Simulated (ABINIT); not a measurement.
# In2S3 (R-3c): G0W0 with ABINIT, start to end, part 3 of 3

Aim: the G0W0 gap of In2S3 (R-3c) on PBEsol, step by step.

ABINIT 10.8.3; PBEsol and many-body steps on it, plane waves. Known limits of the many-body steps: not at the basis limit; exchange with frozen shells missing; mesh may overstate the screening; no spin-orbit coupling; coarse k mesh.

So far. Step 4 (Empty states on the mesh, 2×2×2 mesh, 185 bands): On this mesh the gap is 0.611 eV. The earlier step found 0.470 eV, so this mesh misses an edge. Step 5 (Screening, 2×2×2 mesh, 169 bands, screening to 87.1 eV): Local fields lower ε∞ by 5 %. On a Γ-centred mesh this coarse the value itself is usually too large, while a short band sum pulls it down.

## Step 6: Self-energy, 2×2×2 mesh, 169 bands, screening to 87.1 eV

The self-energy is evaluated for the states that the input lists, and the levels follow from it, in one-shot runs by the linearised quasiparticle equation.

This step: G0W0 on PBEsol, plane waves, norm-conserving pseudopotentials.

run.abi reads:

```
acell 3*1.0 Angstrom
rprim 
  3.280500000020 1.893997558088 5.856666666700
  -3.280500000020 1.893997558088 5.856666666700
  0.000000000000 -3.787995116177 5.856666666700
ntypat 2
znucl 49 16
natom 10
typat 1 1 1 1 2 2 2 2 2 2
xred 
  0.355000000000 0.355000000000 0.355000000000
  0.145000000000 0.145000000000 0.145000000000
  0.645000000000 0.645000000000 0.645000000000
  0.855000000000 0.855000000000 0.855000000000
  0.560000000000 0.940000000000 0.250000000000
  0.250000000000 0.560000000000 0.940000000000
  0.940000000000 0.250000000000 0.560000000000
  0.440000000000 0.060000000000 0.750000000000
  0.750000000000 0.440000000000 0.060000000000
  0.060000000000 0.750000000000 0.440000000000
pp_dirpath "pseudos"
pseudos "In.upf, S.upf"
ecut 31
ngkpt 2 2 2
nshiftk 1
shiftk 0 0 0
kptopt 1
chksymbreak 0
istwfk *1
occopt 1
irdwfk 1
optdriver 4
nband 169
gwcalctyp 0
ecutsigx 31
symsigma 1
nkptgw 2
kptgw 
  0.5000000000 0.0000000000 0.0000000000
  0.0000000000 0.0000000000 0.0000000000
bdgw 
  43 46
  43 46
ecuteps 3.2
irdscr 1
ppmodel 1
indata_prefix "in"
outdata_prefix "out"
tmpdata_prefix "tmp"
```

Launch:

```
OMP_NUM_THREADS=1 mpirun -n 4 abinit run.abi > log
```

Numbers of over 12 decimals in the logs are rounded to 6 here.

The program printed:

```text
.Version 10.8.3 of ABINIT. v10.8.2 released Aug 2026.

 Symmetries : space group R-3 c (#167); Bravais hR (rhombohedral)
[... echo of the input left out ...]
== DATASET  1 ==================================================================
-   mpi_nproc: 4, omp_nthreads: 1 (-1 if OMP is not activated)

--- !DatasetInfo
iteration_state: {dtset: 1, }
dimensions: {natom: 10, nkpt: 4, mband: 169, nsppol: 1, nspinor: 1, nspden: 1, mpw: 12219, }
cutoff_energies: {ecut:  31.0, pawecutdg:  -1.0, }
electrons: {nelect:   8.80000000E+01, charge:   0.00000000E+00, occopt:   1.00000000E+00, tsmear:   1.00000000E-02, }

 SIGMA: Calculation of the GW corrections

 Based on a program developped by R.W. Godby, V. Olevano, G. Onida, and L. Reining.
 Incorporated in ABINIT by V. Olevano, G.-M. Rignanese, and M. Torrent.
.Using double precision arithmetic ; gwpc =  8

[... cell and pseudopotentials left out ...]
--------------------------------------------------------------------------------

 ==== K-mesh for the wavefunctions ====
 Number of points in the irreducible wedge :     4
[... list of points left out ...]
 Together with 12 symmetry operations and time-reversal symmetry
 yields     8 points in the full Brillouin Zone.

 ==== Q-mesh for screening function ====
 Number of points in the irreducible wedge :     4
[... list of points left out ...]
 Together with 12 symmetry operations and time-reversal symmetry
 yields     8 points in the full Brillouin Zone.

 vcoul_init : cutoff-mode = AUXILIARY_FUNCTION
 q-points for optical limit:   1
     1)      0.000010    0.000020    0.000030
 setmesh: FFT mesh size selected  =    72x   72x   72
          total number of points  =       373248

 Number of electrons calculated from density =   88.0000; Expected =   88.0000
 average of density, n =  0.059726
 r_s =    1.5870
 omega_plasma =   23.5743 [eV]

 === KS Band Gaps ===
  >>>> For spin  1
   Minimum direct gap =   0.6855 [eV], located at k-point      :   0.0000  0.0000  0.0000
   Fundamental gap    =   0.6104 [eV], Top of valence bands at :   0.5000  0.0000  0.0000
                                       Bottom of conduction at :   0.0000  0.0000  0.0000
 SIGMA fundamental parameters:
 PLASMON POLE MODEL  1
 number of plane-waves for SigmaX                12219
 number of plane-waves for SigmaC and W            405
 number of plane-waves for wavefunctions         12219
 number of bands                                   169
 number of independent spin polarizations            1
 number of spinorial components                      1
 number of k-points in IBZ                           4
 number of q-points in IBZ                           4
 number of symmetry operations                      12
 number of k-points in BZ                            8
 number of q-points in BZ                            8
 number of frequencies for dSigma/dE                 9
 frequency step for dSigma/dE [eV]                0.25
 number of omega for Sigma on real axis              0
 max omega for Sigma on real axis  [eV]           0.00
 zcut for avoiding poles [eV]                     0.10

 EPSILON^-1 parameters (SCR file):
 dimension of the eps^-1 matrix on file            405
 dimension of the eps^-1 matrix used               405
 number of plane-waves for wavefunctions         12219
 number of bands                                   169
 number of q-points in IBZ                           4
 number of frequencies                               2
 number of real frequencies                          1
 number of imag frequencies                          1

 matrix elements of self-energy operator (all in [eV])

 Perturbative Calculation

--- !SelfEnergy_ee
iteration_state: {dtset: 1, }
kpoint     : [   0.500,    0.000,    0.000, ]
spin       : 1
KS_gap     :    2.398
QP_gap     :    2.891
Delta_QP_KS:    0.493
data: !SigmaeeData |
     Band     E0 <VxcDFT>   SigX SigC(E0)      Z dSigC/dE  Sig(E)    E-E0       E
       43   4.173 -13.255 -15.488   2.544   0.772  -0.296 -13.015   0.240   4.413
       44   4.173 -13.255 -15.488   2.544   0.772  -0.296 -13.015   0.240   4.413
       45   6.570 -12.226  -8.492  -2.813   0.796  -0.256 -11.493   0.733   7.303
       46   6.570 -12.226  -8.492  -2.813   0.796  -0.256 -11.493   0.733   7.303

--- !SelfEnergy_ee
iteration_state: {dtset: 1, }
kpoint     : [   0.000,    0.000,    0.000, ]
spin       : 1
KS_gap     :    0.685
QP_gap     :    1.286
Delta_QP_KS:    0.601
data: !SigmaeeData |
     Band     E0 <VxcDFT>   SigX SigC(E0)      Z dSigC/dE  Sig(E)    E-E0       E
       43   4.098 -13.116 -15.484   2.599   0.770  -0.298 -12.939   0.177   4.275
       44   4.098 -13.116 -15.484   2.599   0.770  -0.298 -12.939   0.177   4.275
       45   4.783 -12.975  -9.150  -2.852   0.799  -0.251 -12.197   0.778   5.561
       46   6.558 -12.534  -9.099  -2.580   0.789  -0.267 -11.859   0.675   7.233

== END DATASET(S) ==============================================================
================================================================================

 -outvars: echo values of variables after computation  --------
           etotal      0.0000000000E+00
            nband         169
             nkpt           4
          spgroup         167
 [... the other variables as echoed above ...]

 Calculation completed.
```

Run time: 22 s. Hardware: 4 MPI ranks of Arm Neoverse V1, shared host; peak memory 2.1 GiB.

Numbers from this step:

| Item | Value |
| --- | --- |
| G0W0 gap on the points computed | 1.148 eV |
| starting gap on the mesh | 0.6106 eV |
| k of the valence top | 0.5, 0, 0 |
| k of the conduction bottom | 0, 0, 0 |
| Z at the valence top | 0.772 |
| Z at the conduction bottom | 0.799 |
| least direct G0W0 gap on the computed points | 1.286 eV |

The gap on the mesh goes from 0.61 eV to 1.15 eV, a correction of +0.54 eV. The start differs from the 0.47 eV found before because the two sample other k points.

Limits: finite bands, cutoff and mesh; exchange with frozen shells missing; no spin-orbit coupling; coarse k mesh. v1 is the top filled band, c1 the lowest empty one. The levels before and after the correction (eV, zero at the valence-band top of each column):

```csv
,conduction bottom,valence top
Kohn-Sham,0.61,0.00
G0W0,1.15,0.00
```

```csv
,level,energy (eV)
Kohn-Sham,(0.5 0 0) v2-v1,0.000
Kohn-Sham,(0.5 0 0) c1-c2,2.398
Kohn-Sham,Γ v2-v1,-0.075
Kohn-Sham,Γ c1,0.611
Kohn-Sham,Γ c2,2.385
G0W0,(0.5 0 0) v2-v1,0.000
G0W0,(0.5 0 0) c1-c2,2.890
G0W0,Γ v2-v1,-0.138
G0W0,Γ c1,1.148
G0W0,Γ c2,2.820
```

## Step 7: Where the time went

Times are wall times on 4 MPI ranks of Arm Neoverse V1, shared host, good to a factor of about two.

```csv
step,time,share,memory (GiB)
ground state,3.5 min,26 %,0.83
bands along the symmetry lines,3.9 min,29 %,0.7
empty states on the mesh,2.8 min,22 %,0.58
screening,2.6 min,20 %,3.1
self-energy,22 s,3 %,2.1
```

## Step 8: Outcome

- PBEsol gap: 0.45 eV, indirect
- G0W0 gap on the mesh: 1.15 eV
- G0W0 gap over the zone (rigid shift): 0.99 eV
- GW settings: 2×2×2 mesh, 169 bands, screening to 87.1 eV, Godby-Needs plasmon pole
- known limits: not at the basis limit; exchange with frozen shells missing; mesh may overstate the screening; no spin-orbit coupling; coarse k mesh

G0W0 moves the gap on the mesh from 0.61 eV to 1.15 eV (+0.54 eV), with Z of 0.77 and 0.80 at the edges. The mesh misses the band edges by 0.16 eV in all; a rigid shift gives 0.99 eV for the zone. Local fields lower the RPA ε∞ on this mesh from 43.78 to 41.59; a Γ-centred mesh this coarse tends to raise both, most where the direct gap is narrow, while a short band sum lowers them. Only 2 of the mesh's irreducible points were corrected, so a valley elsewhere could overtake. Bands and cutoff are finite, so the gap is not at the basis limit. The miss can reach some tenths of an eV and take either sign; the mesh is an error of its own. In the G0W0 run levels were corrected at 2 k points alone, so a gap called «on the mesh» is the least over those, and an edge elsewhere would be missed. A denser mesh or path gives a starting gap of 0.45 eV: the GW mesh misses a band edge, so its gaps are not the fundamental one. The 2×2×2 mesh is coarse for this cell, which bears on the long-range parts of exchange and screening. The norm-conserving file of at least one element keeps a d shell over frozen s and p shells of the same row. Exchange with those shells is missing from the self-energy, an error of 0.3 to 0.9 eV in cases checked, whose sign depends on which edge lies on those atoms. The RPA ε∞ on this mesh reaches over 25; with a narrow direct gap a coarse mesh can overstate it, and the correction is then too small. The many-body steps are scalar-relativistic: spin-orbit coupling is not in them.

[Paths, hosts, dates, memory and timing lines, banners, echoed tables and standing remarks are left out of the program output.]

[Logs are printed without paths, hosts, clocks, repeated set-up lines and the standing remarks that a program may print on its own settings, such as how far it seeks lower states.]

[Runs of the session that timed out or met a known fault of the program may be left out.]

[Hosts, paths, dates, database ids (printed as entryN), source tags and the programs' standing remarks are cut or masked in the printed files.]

[G0W0 gaps are taken among the corrected bands and points alone; a level outside them can change the order at an edge.]

[Where the unnamed code stands beside ABINIT at settings called matched, ABINIT's density can come from a denser mesh and the files from another edition; pairs whose starting gaps differed by over 0.03 eV were left out, so agreement reads better than it is.]
